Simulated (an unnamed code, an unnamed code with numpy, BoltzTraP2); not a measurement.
# BaTe: deformation potentials from strained cells

Wanted: volume and shear deformation potentials of BaTe, with elastic constants from the same runs. The cell was relaxed beforehand at this level; its volume lies 11.1 % over that of the starting entry.

Program: the unnamed code. Level of theory: DFT PBE, scalar-relativistic, plane waves, PAW. Results are calculated unless marked as measured.

Most raw output is cut from this account.

The database entry behind the starting cell differs from later determinations by our own check (about 2.5 % short), so it need not match the best structure at ambient conditions.

### Step 1. The starting structure

Symmetry: Fm-3m, No. 225, cubic system. Conventional cell: a = 7.065 Å, b = 7.065 Å, c = 7.065 Å, α = 90.00°, β = 90.00°, γ = 90.00°. Nearest to Ba lie 6 Te at 3.53 Å. Nearest to Te lie 6 Ba at 3.53 Å. Farther neighbours and most contacts between anions are not listed.

### Step 2. Tighter thresholds

The runs that follow take small differences, which need a base closer to rest than an ordinary relaxation gives.

Contents of input.yaml:

```yaml
crystal:
  lattice:
    - [0.0, 3.5322558747, 3.5322558747]
    - [3.5322558747, 0.0, 3.5322558747]
    - [3.5322558747, 3.5322558747, 0.0]
  atoms:
    - { symbol: Ba, position: [0.0, 0.0, 0.0] }
    - { symbol: Te, position: [0.5, 0.5, 0.5] }
kpoints:
  mp_grid: { grid: [8, 8, 8] }
hamiltonian:
  xc: pbe
scf:
  occupations: { method: fixed }
output:
  forces: true
  stress: true
  eigenvalues: true
relax:
  adjacent_minimum: "off"
  f_tol: 0.001
  max_steps: 60
  cell: { stress_tol: 0.01 }
```

Run with:

```console
$ dft run input.yaml --threads 2 --pin off --max-ram 5120MiB --backend cpu --events-out ev --progress --plain --runs-dir out
```

The job ended after 3.6 s (2 threads of Arm Neoverse V2, shared host; peak memory 0.38 GiB).

Little changed from the start: no atom moved by 0.005 Å and no cell edge by 0.1 %.

Numbers from this step:

```
free energy                         : -12933.1381 eV
pressure                            : -2.28e-4 GPa
energy per atom                     : -6466.5690 eV
volume per atom                     : 44.07 Å³
VBM k                               : 0, 0, 0
CBM k                               : 0, -0.5, -0.5
gap on the ground-state mesh        : 1.655 eV
direct gap on the ground-state mesh : 2.009 eV
```

### Step 3. Curvature at the band edges

Central differences along 13 directions give the curvature at each extremum. Two step lengths are used, which the caption names.

input.yaml, the sections that differ from step 2:

```yaml
scf:
  occupations: { method: gaussian, width: 0.01 }
  n_extra_bands: 8
output:
  eigenvalues: true
  eigenstates:
    kpoints:
      - [0.0, -0.5, -0.5]
      - [0.0, -0.495502592, -0.495502592]
      - [0.004497408, -0.5, -0.495502592]
      - [0.004497408, -0.495502592, -0.5]
      - [0.003180148, -0.496819852, -0.493639705]
      - [-0.003180148, -0.496819852, -0.5]
      - [0.003180148, -0.493639705, -0.496819852]
      - [-0.003180148, -0.5, -0.496819852]
      [... 98 more points cut here ...]
checkpoint:
  read: start.run
  write: ck
  compress: false
  write_wavefunctions: false
  write_every: 100000
# crystal, kpoints, hamiltonian: as in step 2
# relax: removed
```

Wall time 5.8 s (2 threads); peak memory 0.36 GiB.

This step gave:

| Property | Result |
| --- | --- |
| gap | 1.655 eV |
| least direct gap at the extrema | 2.009 eV |

Principal masses from central differences at 0.008 and 0.03 1/Å; none where several bands meet, where no mass tensor could be fitted or where the gap at the point is too small for a parabola. Band extrema:

| band | point | k1 | k2 | k3 | valleys in the zone | degeneracy | E - E_VBM (eV) | direct gap there (eV) | m1 (m_e) | m2 (m_e) | m3 (m_e) | DOS mass of one valley (m_e) | conductivity mass (m_e) | non-parabolicity (1/eV) |
| --- | --- | --- | --- | --- | --- | --- | --- | --- | --- | --- | --- | --- | --- | --- |
| conduction | X | 0 | -0.5 | -0.5 | 3 | 1 | 1.655 | 2.009 | 0.282 | 0.282 | 1.33 | 0.473 | 0.382 | - |
| valence | Γ | 0 | 0 | 0 | 1 | 3 | 0 | 2.871 | - | - | - | - | - | - |

The refined gap is 1.655 eV, within a few meV of the value on the ground-state mesh. The valence top is threefold here, which spin–orbit coupling would split.

### Step 4. Strained cell: uniform, +0.5 %

Uniform scaling of the cell gives the volume potentials and the stiffness against it.

The cell differs from the one that the last finished run ended in (a 4.995 → 5.020 Å, b 4.995 → 5.020 Å, c 4.995 → 5.020 Å).

Contents of input.yaml:

```yaml
crystal:
  lattice:
    - [0.0, 3.5499171541, 3.5499171541]
    - [3.5499171541, 0.0, 3.5499171541]
    - [3.5499171541, 3.5499171541, 0.0]
  atoms:
    - { symbol: Ba, position: [0.0, 0.0, 0.0] }
    - { symbol: Te, position: [0.5, 0.5, 0.5] }
kpoints:
  mp_grid: { grid: [6, 6, 6] }
hamiltonian:
  xc: pbe
scf:
  occupations: { method: gaussian, width: 0.01 }
  n_extra_bands: 8
output:
  forces: true
  stress: true
  eigenvalues: true
  eigenstates:
    kpoints: [[0.0, 0.5, 0.5], [0.5, 0.0, 0.5], [0.5, 0.5, 0.0], [0.0, 0.0, 0.0]]
  write_potential: true
  volumetric_format: npy
```

Run time: 1.7 s. Hardware: 2 threads; peak memory 0.35 GiB; 3 s of CPU time.

From the run's Fermi level; bands 1 to 13 are filled. Levels at the listed points:

| k1 | k2 | k3 | band 11 (eV) | band 12 (eV) | band 13 (eV) | band 14 (eV) | band 15 (eV) | band 16 (eV) |
| --- | --- | --- | --- | --- | --- | --- | --- | --- |
| 0 | 0.5 | 0.5 | -1.899 | -1.195 | -1.195 | 0.841 | 3.596 | 3.691 |
| 0.5 | 0 | 0.5 | -1.899 | -1.195 | -1.195 | 0.841 | 3.596 | 3.691 |
| 0.5 | 0.5 | 0 | -1.899 | -1.195 | -1.195 | 0.841 | 3.596 | 3.691 |
| 0 | 0 | 0 | -0.841 | -0.841 | -0.841 | 1.971 | 2.184 | 2.184 |

The pressure is -0.41 GPa.

The run ends at a pressure of -0.41 GPa.

### Step 5. Strained cell: uniform, -0.5 %

The opposite sign, so that central differences cancel the even orders.

The cell differs from the one that the last finished run ended in (a 5.020 → 4.970 Å, b 5.020 → 4.970 Å, c 5.020 → 4.970 Å).

Edit input.yaml of step 4 so:

```diff
@@ -2,5 +2,5 @@
   lattice:
-    - [0.0, 3.5499171541, 3.5499171541]
-    - [3.5499171541, 0.0, 3.5499171541]
-    - [3.5499171541, 3.5499171541, 0.0]
+    - [0.0, 3.5145945953, 3.5145945953]
+    - [3.5145945953, 0.0, 3.5145945953]
+    - [3.5145945953, 3.5145945953, 0.0]
   atoms:
```

It took 1.6 s on 2 threads; peak memory 0.34 GiB; 3 s of CPU time.

From the run's Fermi level; bands 1 to 13 are filled. Levels at the listed points:

| k1 | k2 | k3 | band 11 (eV) | band 12 (eV) | band 13 (eV) | band 14 (eV) | band 15 (eV) | band 16 (eV) |
| --- | --- | --- | --- | --- | --- | --- | --- | --- |
| 0 | 0.5 | 0.5 | -1.879 | -1.167 | -1.167 | 0.813 | 3.681 | 3.854 |
| 0.5 | 0 | 0.5 | -1.879 | -1.167 | -1.167 | 0.813 | 3.681 | 3.854 |
| 0.5 | 0.5 | 0 | -1.879 | -1.167 | -1.167 | 0.813 | 3.681 | 3.854 |
| 0 | 0 | 0 | -0.813 | -0.813 | -0.813 | 2.118 | 2.202 | 2.202 |

The pressure is 0.45 GPa.

The run ends at a pressure of 0.45 GPa.

### Step 6. Strained cell: along z, +0.5 %

A stretch along z lowers the symmetry: it can split degenerate edges and shift valleys on the z axis against those on x and y.

The cell differs from the one that the last finished run ended in (a 4.970 → 5.008 Å, b 4.970 → 5.008 Å, c 4.970 → 4.995 Å).

Edit input.yaml of step 5 so:

```diff
@@ -2,5 +2,5 @@
   lattice:
-    - [0.0, 3.5145945953, 3.5145945953]
-    - [3.5145945953, 0.0, 3.5145945953]
-    - [3.5145945953, 3.5145945953, 0.0]
+    - [0.0, 3.5322558747, 3.5499171541]
+    - [3.5322558747, 0.0, 3.5499171541]
+    - [3.5322558747, 3.5322558747, 0.0]
   atoms:
```

Wall time 2.6 s (2 threads); peak memory 0.37 GiB.

From the run's Fermi level; bands 1 to 13 are filled. Levels at the listed points:

| k1 | k2 | k3 | band 11 (eV) | band 12 (eV) | band 13 (eV) | band 14 (eV) | band 15 (eV) | band 16 (eV) |
| --- | --- | --- | --- | --- | --- | --- | --- | --- |
| 0 | 0.5 | 0.5 | -1.888 | -1.195 | -1.188 | 0.8302 | 3.622 | 3.746 |
| 0.5 | 0 | 0.5 | -1.888 | -1.195 | -1.188 | 0.8302 | 3.622 | 3.746 |
| 0.5 | 0.5 | 0 | -1.907 | -1.18 | -1.18 | 0.8304 | 3.616 | 3.746 |
| 0 | 0 | 0 | -0.8403 | -0.8302 | -0.8302 | 2.017 | 2.168 | 2.199 |

At this level the gap is 1.66 eV on the k-mesh of the self-consistent run, which can miss the band edges.

### Step 7. Strained cell: along z, -0.5 %

The cell differs from the one that the last finished run ended in (a 5.008 → 4.983 Å, b 5.008 → 4.983 Å, γ 59.8 → 60.2°).

Edit input.yaml of step 6 so:

```diff
@@ -2,4 +2,4 @@
   lattice:
-    - [0.0, 3.5322558747, 3.5499171541]
-    - [3.5322558747, 0.0, 3.5499171541]
+    - [0.0, 3.5322558747, 3.5145945953]
+    - [3.5322558747, 0.0, 3.5145945953]
     - [3.5322558747, 3.5322558747, 0.0]
```

Run time: 2.5 s. Hardware: 2 threads; peak memory 0.37 GiB; 4.8 s of CPU time.

From the run's Fermi level; bands 1 to 13 are filled. Levels at the listed points:

| k1 | k2 | k3 | band 11 (eV) | band 12 (eV) | band 13 (eV) | band 14 (eV) | band 15 (eV) | band 16 (eV) |
| --- | --- | --- | --- | --- | --- | --- | --- | --- |
| 0 | 0.5 | 0.5 | -1.896 | -1.18 | -1.172 | 0.8192 | 3.642 | 3.8 |
| 0.5 | 0 | 0.5 | -1.896 | -1.18 | -1.172 | 0.8192 | 3.642 | 3.8 |
| 0.5 | 0.5 | 0 | -1.876 | -1.188 | -1.188 | 0.8188 | 3.656 | 3.792 |
| 0 | 0 | 0 | -0.8297 | -0.8297 | -0.8188 | 2.063 | 2.183 | 2.183 |

The run ends at a pressure of 0.15 GPa.

### Step 8. Strained cell: shear along [111], +0.5 %

A shear along [111] gives the trigonal potential and C44.

The cell differs from the one that the last finished run ended in (a 4.983 → 5.020 Å, b 4.983 → 5.020 Å, c 4.995 → 5.020 Å, α 59.9 → 59.3°, β 59.9 → 59.3°, γ 60.2 → 59.3°).

input.yaml, the sections that differ from step 7:

```yaml
crystal:
  lattice:
    - [0.0353225587, 3.5499171541, 3.5499171541]
    - [3.5499171541, 0.0353225587, 3.5499171541]
    - [3.5499171541, 3.5499171541, 0.0353225587]
  atoms:
    - { symbol: Ba, position: [0.0, 0.0, 0.0] }
    - { symbol: Te, position: [0.5, 0.5, 0.5] }
# kpoints, hamiltonian, scf, output: as in step 7
```

Elapsed: 2.6 s, on 2 threads; peak memory 0.38 GiB.

From the run's Fermi level; bands 1 to 13 are filled. Levels at the listed points:

| k1 | k2 | k3 | band 11 (eV) | band 12 (eV) | band 13 (eV) | band 14 (eV) | band 15 (eV) | band 16 (eV) |
| --- | --- | --- | --- | --- | --- | --- | --- | --- |
| 0 | 0.5 | 0.5 | -1.898 | -1.21 | -1.169 | 0.8187 | 3.629 | 3.76 |
| 0.5 | 0 | 0.5 | -1.898 | -1.21 | -1.169 | 0.8187 | 3.629 | 3.76 |
| 0.5 | 0.5 | 0 | -1.898 | -1.21 | -1.169 | 0.8187 | 3.629 | 3.76 |
| 0 | 0 | 0 | -0.8673 | -0.8187 | -0.8187 | 2.01 | 2.147 | 2.217 |

The run ends at a pressure of 0.00 GPa.

### Step 9. Strained cell: shear along [111], -0.5 %

The cell differs from the one that the last finished run ended in (a 5.020 → 4.971 Å, b 5.020 → 4.971 Å, c 5.020 → 4.971 Å, α 59.3 → 60.7°, β 59.3 → 60.7°, γ 59.3 → 60.7°).

input.yaml, the sections that differ from step 8:

```yaml
crystal:
  lattice:
    - [-0.0353225587, 3.5145945953, 3.5145945953]
    - [3.5145945953, -0.0353225587, 3.5145945953]
    - [3.5145945953, 3.5145945953, -0.0353225587]
  atoms:
    - { symbol: Ba, position: [0.0, 0.0, 0.0] }
    - { symbol: Te, position: [0.5, 0.5, 0.5] }
# kpoints, hamiltonian, scf, output: as in step 8
```

Run time: 2.7 s. Hardware: 2 threads; peak memory 0.38 GiB.

From the run's Fermi level; bands 1 to 13 are filled. Levels at the listed points:

| k1 | k2 | k3 | band 11 (eV) | band 12 (eV) | band 13 (eV) | band 14 (eV) | band 15 (eV) | band 16 (eV) |
| --- | --- | --- | --- | --- | --- | --- | --- | --- |
| 0 | 0.5 | 0.5 | -1.906 | -1.218 | -1.176 | 0.8111 | 3.621 | 3.752 |
| 0.5 | 0 | 0.5 | -1.906 | -1.218 | -1.176 | 0.8111 | 3.621 | 3.752 |
| 0.5 | 0.5 | 0 | -1.906 | -1.218 | -1.176 | 0.8111 | 3.621 | 3.752 |
| 0 | 0 | 0 | -0.8583 | -0.8583 | -0.8111 | 2.016 | 2.144 | 2.144 |

The run ends at a pressure of 0.00 GPa.

### Step 10. Deformation potentials

Levels of different cells share no zero. Differences between bands need none; single edges are taken against the potential at the nuclei and a deep semicore band.

This step: DFT PBE, scalar-relativistic, plane waves, PAW (unnamed code with numpy post-processing).

Numbers from this step:

- bulk modulus: 28.6 GPa
- conduction volume potential: 1.285 eV, from the deepest semicore band
- valence volume potential: -0.579 eV, from the deepest semicore band
- C11: 66.8 GPa
- C12: 9.6 GPa
- C44: 11.3 GPa
- shear deformation potential b: -0.701 eV (Bir-Pikus, valence band at Γ)
- shear deformation potential d: -1.843 eV (Bir-Pikus, valence band at Γ)
- Ξu of the X valleys: 0.054 eV, Herring-Vogt Xi_u of that conduction valley
- volume deformation potential of the gap: 1.864 eV, dE_gap/dlnV
- pressure coefficient of the gap: -65.1 meV/GPa

Central differences at +-0.005; hydro per unit volume strain; trig: xy = yz = xz; mean over a degenerate set; potential at the nuclei: smooth potential under a Gaussian of 0.2 Å, mean over atoms; neither reference gives absolute potentials. Deformation, by row:

| strain | band | point | kx (Å⁻¹) | ky (Å⁻¹) | kz (Å⁻¹) | dE/d(strain), from the electrostatic potential at the nuclei (eV) | the same from the deepest semicore band (eV) | lowest branch less the mean (eV) | highest branch less the mean (eV) |
| --- | --- | --- | --- | --- | --- | --- | --- | --- | --- |
| hydro | conduction | X | -0.889 | 0 | 0 | 3.371 | 1.285 | - | - |
| hydro | valence | Γ | 0 | 0 | 0 | 1.507 | -0.579 | 0 | 0 |
| zz | conduction | X | -0.889 | 0 | 0 | 3.35 | 1.279 | - | - |
| zz | conduction | X | 0 | 0 | -0.889 | 3.404 | 1.333 | - | - |
| zz | valence | Γ | 0 | 0 | 0 | 1.499 | -0.572 | -1.402 | 0.701 |
| trig | conduction | X | -0.889 | 0 | 0 | -0.01 | -0.012 | - | - |
| trig | valence | Γ | 0 | 0 | 0 | -0.002 | -0.005 | -6.386 | 3.193 |

One per cent more volume, by uniform scaling, moves the gap of 1.66 eV by +19 meV.

### Step 11. Results

| Quantity | Value |
| --- | --- |
| bulk modulus | 28.6 GPa |
| conduction volume potential | 1.285 eV, from the deepest semicore band |
| valence volume potential | -0.579 eV, from the deepest semicore band |
| C11 | 66.8 GPa |
| C12 | 9.6 GPa |
| C44 | 11.3 GPa |
| shear deformation potential b | -0.701 eV (Bir-Pikus, valence band at Γ) |
| shear deformation potential d | -1.843 eV (Bir-Pikus, valence band at Γ) |
| Ξu of the X valleys | 0.054 eV, Herring-Vogt Xi_u of that conduction valley |
| volume deformation potential of the gap | 1.864 eV, dE_gap/dlnV |
| pressure coefficient of the gap | -65.1 meV/GPa |

**Reading.** The gap changes by 1.86 eV per unit of uniform volume strain, and by -65 meV per GPa of hydrostatic pressure. Uniform shrinking of the cell narrows the gap. Differences between bands need no reference. Shifts of a single edge depend on the reference, and neither one used here is absolute. Spin–orbit coupling is left out, which can shift and split bands of the heavier elements.

[Launcher and loader lines and one remark on files are left out of these logs.]

[Logs are printed without paths, hosts, clocks, repeated set-up lines and the standing remarks that a program may print on its own settings, such as how far it seeks lower states.]

[Hosts, paths, dates, database ids (printed as entryN), source tags and the programs' standing remarks are cut or masked in the printed files.]
